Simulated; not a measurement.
Records of electronic-structure calculations.

```
YSe (Fm-3m): from the cell to its phonons
1.0
     0.00000    2.84447    2.84447
     2.84447    0.00000    2.84447
     2.84447    2.84447    0.00000
Y Se
1 1
Direct
  0.50000 0.50000 0.50000
  0.00000 0.00000 0.00000
# method: DFT PBEsol, scalar-relativistic, plane waves, PAW; PAW set soft_1
# program: unnamed code
# settings of one run: cutoff 420 eV, 12×12×12 k-mesh, 4×4×4 q-mesh, Methfessel-Paxton occupations, smearing width 0.2 eV, PAW set soft 1
# cost: 4 runs, 5.3 min in all on 4 threads of Intel Xeon 6975P-C (Granite Rapids), shared host (the runs of this entry)
# notes: With no gap, or one that is small against the smearing, the frequencies hang on the k mesh and the smearing, most of all near Kohn anomalies. The phonon runs are without spin polarisation, although the cell has an odd electron count. The PAW files were made for PBE and serve the other functionals too. These are harmonic frequencies at zero temperature: anharmonic shifts, linewidths and thermal expansion are left out.
# space group after relaxation (within 0.01 Å): Fm-3m
# volume per atom: 23.0 Å³
# electronic character: no gap on this mesh
# highest optical mode at the zone centre (no LO-TO term): 213 cm⁻¹
# lowest optical zone-centre mode: 213 cm⁻¹
# lowest mode on the q mesh (acoustic modes at Γ apart): 49.8 cm⁻¹
# highest frequency on the path or at a solved wavevector: 213 cm⁻¹
# zero-point energy per atom: 26.3 meV
# heat capacity at 300 K: 23.9 J/(mol atoms K)
# vibrational entropy at 300 K: 37.6 J/(mol atoms K)
# Debye temperature (second moment): 283 K
# imaginary modes on the 4×4×4 q mesh: none
```

[Logs are printed without paths, hosts, clocks, repeated set-up lines and the standing remarks that a program may print on its own settings, such as how far it seeks lower states.]

[Hosts, paths, dates, database ids (printed as entryN), source tags and the programs' standing remarks are cut or masked in the printed files.]
